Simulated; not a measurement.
# Mg_i (6-fold void) in MgSc2S4 (Fd-3m), charge −1, part 2 of 2

One charge state (−1) of a self-interstitial in MgSc2S4 (Fd-3m), run in a cell of 56 host atoms with 1 Mg put in.

Plane-wave PAW DFT, PBEsol; relaxation and single points of a defect supercell at fixed charge in a uniform background.

So far: The structure; Relaxing the atoms, PBEsol.

## Step 3: Levels and charges at this geometry

Level of this step: plane-wave PAW DFT, PBEsol; single point of a charged defect supercell on the structure relaxed with PBEsol.

Defect states can disperse in a cell of this size, so the energy is taken again at a 2×2×2 shifted mesh, on the relaxed structure. This run also reports how far each state near the gap is spread, and the spin density at the nuclei.

The sampling is now a 2×2×2 shifted mesh.

The input, qm1_M1.point/input.yaml:

```yaml
crystal:
  checkpoint: "../qm1_M1.relax.run"
  host: checkpoint
total_charge: -1
basis:
  ecutwfc: 420
  xc_grid: 2
hamiltonian:
  xc: pbesol
kpoints:
  mp_grid: { grid: [2, 2, 2], shift: [0.5, 0.5, 0.5] }
magnetization:
  spin_polarized: true
  initial_magnetization: 1
  spin_locking: { lock_magnetization: hard }
scf:
  occupations: { method: fermi_dirac, width: 0.01 }
  max_iter: 60
output:
  forces: true
  eigenvalues: true
  charged_corrections:
    epsilon: 6.61
    static_epsilon: 15.67
    defect_position: [0.25, 0.25, 0.007651]
  eigenstates: { localisation: true }
  populations: true
  efg: {}
checkpoint:
  read: "../qm1_M1.relax.run"
  write: "../qm1_M1.point.run"
  compress: false
  write_wavefunctions: false
  write_every: 100000
```

Launch:

```console
> dft run input.yaml --threads 4 --pin off --max-ram 14131MiB --backend cpu --events-out ev --progress --plain --runs-dir out
```

Numbers of over 12 decimals in the logs are rounded to 6 here.

The log of the run:

```text
[...]
crystal.checkpoint: the structure is that of <dir>, a `relax` run, at its step 7: its result, under pbesol at a charge of -1 e; 57 atoms read, 0 with a starting moment; crystal.structure_sha256 for this input is
[...]
Crystal: 57 atoms, lattice volume = 1184.527 Å³
Basis set: ecut = 420 eV, 23031 PW (Γ), exchange–correlation on 144×144×144 points (8 copies of the dense FFT grid, shifted against one another)
Bands: 287, of which v1, the nominal top of the filled ones, is band 230 counted from 1 (229 counted from 0)
Symmetry: 1 space group operations
[...]
k-points: 4 of 8 (time reversal used)
[...]
Stability of the state it starts from, as read at its close in the collinear treatment: not read negative (Ritz values of 1 − χ₀K, real part plus size of imaginary part, from 1.1 to 1.2, by its mixing steps under no symmetry); [...]
Starting moments: Σ|m| = 1 μB on 57 of 57 sites; this step starts from the density that it was given
[...]
iter 1 solved again at ethr=1.99e-6 eV; its pass at ethr=3.10e-3 eV (dr2=9.12e-3 eV) is discarded
[...]
SCF iter  10: F=-79399.544831 eV  HF=-79399.544831 eV  |F-HF|=1.09e-8  |Δ(HF+E_count)|=   1.12e-9  Δρ=4.48e-7 (↑4.48e-7 ↓3.31e-7)  dr2=1.85e-8  dr2_m=1.63e-10  M=1.000 μB ∫|m|=1.114 μB  ethr=2.18e-11  ⟨swp⟩=3.0  Hψ=4936  notcnv=0
SCF 1 converged in 10 iterations: F = -79399.544831 eV  dr2 = 1.85e-8
[...]
SCF converged after 10 iterations
[...]
Magnetization: 1.0000 μB (230.0000 up, 229.0000 down)
Absolute magnetization: 1.1116 μB (∫|ρ↑−ρ↓|, with the PAW one-centre terms)
[...]
Per-site moments (μB) at R_I (Å): [(0.000234664, 0.992730), (-7.864409806596275e-5, 0.993282), (-8.155895017965258e-5, 0.993200), [... 54 left out ...]
Free energy (F): -79399.544831 eV
[...]
Internal energy: -79399.541833 eV  (E = F + TS)
E sigma→0 (E₀):  -79399.543332 eV
Entropy (-TS):   -0.002998 eV (-0.053 meV/atom)
Fermi energy:    8.077188 (↑ 8.081086, ↓ 8.055677) eV
[...]
--- Forces (eV/Å), atoms counted from 1 ---
  atom   1  Mg    -0.00943731    -0.00601793    -0.00612349
  atom   2  Mg     0.00900330     0.00835763     0.00935550
  [... 1 atom left out ...]
  atom   4  Mg     0.01073574     0.00815978     0.01190144
  atom   5  Mg     0.00665673     0.00461524     0.01159690
  [... 11 atoms left out ...]
  atom  17  Sc     0.01873874     0.00041456     0.01603927
  [... 3 atoms left out ...]
  atom  21  Sc    -0.00373680     0.01629860     0.01854808
  [... 3 atoms left out ...]
  atom  25  S     -0.00938715     0.00755735     0.02374279
  [... 3 atoms left out ...]
  atom  29  S     -0.04740441    -0.04758916    -0.02347683
  [... 19 atoms left out ...]
  atom  49  S      0.00464789     0.00431712     0.02204671
  [... 3 atoms left out ...]
  atom  53  S      0.00735447    -0.00689324     0.02032763
  [... 3 atoms left out ...]
  atom  57  Mg     0.01038857     0.01081592    -0.03916911
  max |Σ_I F_I| component: 1.17e-5 eV/Å
--- PAW observables at the nuclei: V_zz in 10²¹ V/m², potentials from the cell's mean, atoms counted from 1 ---
  atom   1  Mg V_zz =    +0.372298   η = 0.7992   by run symmetry: allowed
            electrostatic potential = -1100.846094 V   contact ρ = 7763.899176 e/Å³   contact ρ_s (e/Å³): all electrons +0.008719, valence +0.008574
  [... 4 lines on atoms farther from the defect left out ...]
  atom   4  Mg V_zz =    +0.335650   η = 0.9292   by run symmetry: allowed
[...]
atom   5  Mg V_zz =    -2.579574   η = 0.4340   by run symmetry: allowed
[...]
atom  17  Sc V_zz =    +2.229363   η = 0.3318   by run symmetry: allowed
[...]
atom  21  Sc V_zz =    +2.238773   η = 0.3320   by run symmetry: allowed
[...]
atom  25  S  V_zz =    -4.044967   η = 0.7002   by run symmetry: allowed
[...]
atom  29  S  V_zz =    +0.775315   η = 0.5650   by run symmetry: allowed
[...]
atom  49  S  V_zz =    +0.735142   η = 0.7553   by run symmetry: allowed
[...]
atom  53  S  V_zz =    -4.046369   η = 0.7012   by run symmetry: allowed
[...]
atom  57  Mg V_zz =    +1.926460   η = 0.7934   by run symmetry: allowed
[...]
--- Charged-cell corrections in eV (Makov–Payne, q = -1.000 e, ε = 6.610 of the electrons, 15.670 with the ions) ---
[...]
E_corr1          = +0.292086  (monopole, q²α_M/2εL)
  F Makov-Payne    = n/a  (the rows are of the electrons' constant alone; dft place-levels tells what screens the charge)
[...]
--- Band table (eV; the first three rows and the last of 8) ---
[...]
[... further k-points left out ...]
--- Löwdin populations: 57 sites ---
  site symbol       q [e]    m [muB]
     0     Mg      8.5922     0.0005
     1     Mg      8.5841    -0.0002
  [... 1 atom left out ...]
     3     Mg      8.5913     0.0004
     4     Mg      8.6130     0.0001
  [... 11 atoms left out ...]
    16     Sc     10.3037     0.1101
  [... 3 atoms left out ...]
    20     Sc     10.3035     0.1101
  [... 3 atoms left out ...]
    24      S      6.8384    -0.0020
  [... 3 atoms left out ...]
    28      S      6.8506    -0.0008
  [... 19 atoms left out ...]
    48      S      6.8440    -0.0008
  [... 3 atoms left out ...]
    52      S      6.8390    -0.0019
  [... 3 atoms left out ...]
    56     Mg      8.5755     0.0015
  spilling = 0.005555 (of n_electrons = 459.000000)
```

The job ended after 4.2 min (4 threads of Arm Neoverse V1, shared host; peak memory 6.4 GiB).

In the SCF lines HF is the Harris–Foulkes energy and dr2 the Hartree energy of the density residual, in eV; the loop may stop once dr2 is under the threshold and the program's other checks hold. Hψ counts applications of the Hamiltonian.

Under PBEsol at a 2×2×2 shifted mesh the largest force component on this structure is 0.05 eV/Å.

States next to the filling edge at the first k-point, on the run's own zero (eigenstates.tsv). The participation number counts the atoms that a state is spread over, of 57; bands count from 0.

```
spin  band  energy (eV)  occupation  participation  largest share on  share
down   223        5.541        1.00           31.6               S41   0.07
down   224        5.554        1.00           29.3               S52   0.08
down   225        5.635        1.00           31.2               S30   0.06
down   226        5.893        1.00           31.4               S44   0.07
down   227        5.912        1.00           30.7               S44   0.07
down   228        7.992        1.00           37.8              Sc10   0.05
down   229        8.140        0.00           30.5              Sc21   0.05
down   230        8.143        0.00           25.9              Sc13   0.10
down   231        8.260        0.00           28.5              Sc17   0.07
down   232        8.316        0.00           31.4              Sc17   0.06
down   233        8.367        0.00           31.6              Sc13   0.07
  up   224        5.547        1.00           29.6               S52   0.08
  up   225        5.630        1.00           31.1               S30   0.06
  up   226        5.888        1.00           31.1               S44   0.07
  up   227        5.907        1.00           30.9               S44   0.07
  up   228        7.967        1.00           37.2              Sc17   0.05
  up   229        8.054        0.94           28.0              Sc20   0.07
  up   230        8.116        0.03           24.3              Sc13   0.10
  up   231        8.213        0.00           26.0              Sc21   0.09
  up   232        8.260        0.00           30.8              Sc19   0.05
  up   233        8.333        0.00           31.7              Sc13   0.07
  up   234        8.537        0.00           17.2              Sc21   0.13
```

Under PBEsol at the first k-point of a 2×2×2 shifted mesh, the highest filled state is spin up, spread over 28 of 57 atoms, and the lowest empty one, 0.06 eV above it, is spin up, spread over 24 of 57 atoms.

Löwdin populations of the atoms near the centre, and their excess over far atoms of the same element, which can also hold differences between inequivalent host sites (the log counts sites from 0):

```
atom  distance from the centre (Å)  electrons  excess
Mg57                          0.18      8.575  -0.009
 S49                          2.27      6.844   0.132
 S29                          2.28      6.851   0.139
 S53                          2.39      6.839   0.127
 S25                          2.39      6.838   0.127
Sc17                          2.72     10.304   0.068
Sc21                          2.72     10.303   0.068
 Mg5                          2.97      8.613   0.029
```

The largest moments in the atoms' spheres: Sc17 0.06, Sc21 0.06, Sc24 0.06, Sc20 0.06, Sc9 0.03, Sc13 0.03 μB.

Isotropic hyperfine couplings from the contact spin densities (Fermi contact term with core polarisation, no dipolar part), the largest:

```
atom  isotope  distance from the centre (Å)  contact spin density (e/Å³)  A (MHz)
Sc24     45Sc                          5.82                      -0.0440     -7.1
Sc20     45Sc                          5.82                      -0.0439     -7.1
Sc16     45Sc                          6.92                      -0.0232     -3.7
Sc12     45Sc                          6.93                      -0.0231     -3.7
Mg57     25Mg                          0.18                       0.0909     -3.7
Sc17     45Sc                          2.72                      -0.0197     -3.2
Sc21     45Sc                          2.72                      -0.0195     -3.1
Sc18     45Sc                          5.75                      -0.0140     -2.3
Sc23     45Sc                          5.75                      -0.0139     -2.2
Sc11     45Sc                          4.42                      -0.0136     -2.2
```

From the caveats of place-levels on the PBEsol run of this state at a 2×2×2 shifted mesh, each cut to its opening words:

- charge −1 (1 μB): it parts from the run at its places by a charge that spreads by about 4.7 Å along one vector (1.8 Å or more is wide), by its potential at epsilon 6.61, taken [...]
- charge −1 (1 μB): a band-filling correction moves a carrier to the host's band edge, which changes its energy by -0.691 eV
- charge −1 (1 μB): its displacements don't fall off away from the defect: farther atoms stand 0.066 Å off the host's places

## Step 4: Summary of results

```
charge                                                                 : −1
total moment                                                           : 1.00 μB, locked in the input
energy gained in the first finished relaxation of this state as set up : 2.38 eV, from the start as set up
largest displacement from the places given at the start                : 0.41 Å
neighbours of Mg57                                                     : S 2.30, S 2.30, S 2.39, S 2.40, Mg 2.80, Sc 2.83, Sc 2.83 Å
highest filled state at the first k-point                              : spin up, spread over 28 of 57 atoms
lowest empty state at the first k-point                                : 0.06 eV above it, spin up, spread over 24 of 57 atoms
```

At charge −1 the cell relaxes by 2.38 eV from its start (a figure that depends in part on that start) in its first finished relaxation; after the last one (PBEsol) atoms stand up to 0.41 Å from the places given at the start; at the first k-point the highest filled state is spread over 28 of 57 atoms and the lowest empty one lies 0.06 eV above it. place-levels (PBEsol) holds charge −1 at 1 μB, and puts (0/−1) at 1.46 eV (with band filling) (no change of the lowest state) above the valence top, with a gap of 1.46 eV. The energy fell by 2.382 eV from the randomly displaced start; against the sites as typed, Mg5 ends farthest off, by 0.41 Å. Against a neutral run at the same places, place-levels reads the difference in charge as wide (4.68 Å where it is widest against the cell, wide from 1.83 Å); the carrier so read can be that of either run. Under PBEsol at a 2×2×2 shifted mesh, the place-levels run that reads this state adds a band-filling term of -0.69 eV, which it does where it finds carriers beyond a band edge of the host. Under PBEsol the spin or a carrier reads as spread out; as far as it is, those hyperfine couplings shrink as the cell grows and aren't those of a centre alone. Keep in mind: PBEsol makes the gap too small and tends to spread out bound carriers.

[Logs are printed without paths, hosts, clocks, repeated set-up lines and the standing remarks that a program may print on its own settings, such as how far it seeks lower states.]

[Hosts, paths, dates, database ids (printed as entryN), source tags and the programs' standing remarks are cut or masked in the printed files.]

[A defect's name tells the site on which it was built; relaxed atoms can leave that site.]

[For some hosts the program warned that the k-mesh of the response run may be too coarse for force constants and the static dielectric constant; such warnings are not shown here.]
